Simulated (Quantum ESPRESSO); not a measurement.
# How volume moves the moments of MnGe

Aim: follow moments and order energies of MnGe with volume.

Calculated with Quantum ESPRESSO 7.5; PBE; plane waves with GBRV 1.5 PBE potentials, no spin-orbit coupling.

### Step 1. The structure

The structure is cubic, space group P2_13 (No. 198). Conventional cell: a = 4.725 Å, b = 4.725 Å, c = 4.725 Å, α = 90.00°, β = 90.00°, γ = 90.00°. Nearest to Mn lie 7 Ge at 2.41 to 2.65 Å. Nearest to Ge lie 7 Mn at 2.41 to 2.65 Å. Farther neighbours are not listed.

The cell comes from Materials Project 2023-11-01, a database of computed structures, and need not be the stable phase.

### Step 2. Volume 0.92, ferro ++++

All lengths scale alike; the factor is that of the volume. Atoms keep their fractional places. Seeded atoms are those given a starting moment.

File pw.in:

```
&CONTROL
  calculation = 'scf'
  prefix = 'pwscf'
  outdir = './tmp'
  pseudo_dir = './pseudo'
  disk_io = 'nowf'
  tprnfor = .true.
  tstress = .true.
/
&SYSTEM
  ibrav = 0
  nat = 8
  ntyp = 2
  ecutwfc = 40
  ecutrho = 280
  nbnd = 79
  occupations = 'smearing'
  smearing = 'fd'
  degauss = 0.00367493
  nspin = 2
  starting_magnetization(1) = 0.2333
  starting_magnetization(2) = 0
/
&ELECTRONS
  conv_thr = 1.6d-08
  electron_maxstep = 150
  mixing_beta = 0.3
/
ATOMIC_SPECIES
Mn     54.9380 mn_pbe_v1.5.uspp.F.UPF
Ge     72.6300 ge_pbe_v1.4.uspp.F.UPF
CELL_PARAMETERS angstrom
   4.5954851800    0.0000000000    0.0000000000
   0.0000000000    4.5954851800    0.0000000000
   0.0000000000    0.0000000000    4.5954851800
ATOMIC_POSITIONS crystal
Mn      0.6371118200    0.1371118200    0.3628881800
Mn      0.1371118200    0.3628881800    0.6371118200
Mn      0.3628881800    0.6371118200    0.1371118200
Mn      0.8628881800    0.8628881800    0.8628881800
Ge      0.3423633700    0.8423633700    0.6576366300
Ge      0.8423633700    0.6576366300    0.3423633700
Ge      0.6576366300    0.3423633700    0.8423633700
Ge      0.1576366300    0.1576366300    0.1576366300
K_POINTS automatic
6 6 6 0 0 0
```

Run with:

```sh
$ OMP_NUM_THREADS=1 mpirun -n 4 pw.x -nk 4 -in pw.in > pw.out
```

Planned after this: volume 0.92, antiferro ++--; volume 0.92, no spin polarisation; volume 1.08, ferro ++++; trends.

What does the calculation give for the moment, parallel start?

The moment of the parallel start goes from 1.42 μB at 0.92 to 2.25 μB at 1.08. One step is far larger than the others, the mark of a change of state, as between low and high spin. The net moment of the cell goes from 5.49 to 8.37 μB. The radius of the spheres follows the nearest distance, so part of the change of the site moments is the spheres'.

- moment, parallel start: 1.42 to 2.25 μB
- states met from these starts: antiferromagnetic and ferromagnetic

The largest moment of the start antiferro ++-- lies between 0.947 and 2.31 μB. The start antiferro ++-- lies over the parallel one at every finished point, by 56.0 to 100 meV a seeded atom.

Wall times in the study that this comes from, which may hold more runs than are used here (Quantum ESPRESSO's pw.x, SCF, MnGe, 8 atoms, k-mesh 6×6×6, cutoff 544.2 eV), all on 4 MPI ranks of Intel Xeon 6975P-C (Granite Rapids), shared host:

| level | runs | wall time |
| --- | --- | --- |
| PBE, spin-polarised | 10 | 39 s to 2.6 min each |
| PBE | 5 | 18 to 22 s each |

[Logs and program files are shortened in this print: banners, set-up blocks, solver, clock and traceback lines can be left out without a mark of their own.]

[Logs are printed without paths, hosts, clocks, repeated set-up lines and the standing remarks that a program may print on its own settings, such as how far it seeks lower states.]

[Hosts, paths, dates, database ids (printed as entryN), source tags and the programs' standing remarks are cut or masked in the printed files.]

[Where a cell is said to come from a database of computed structures, the database is the Materials Project.]
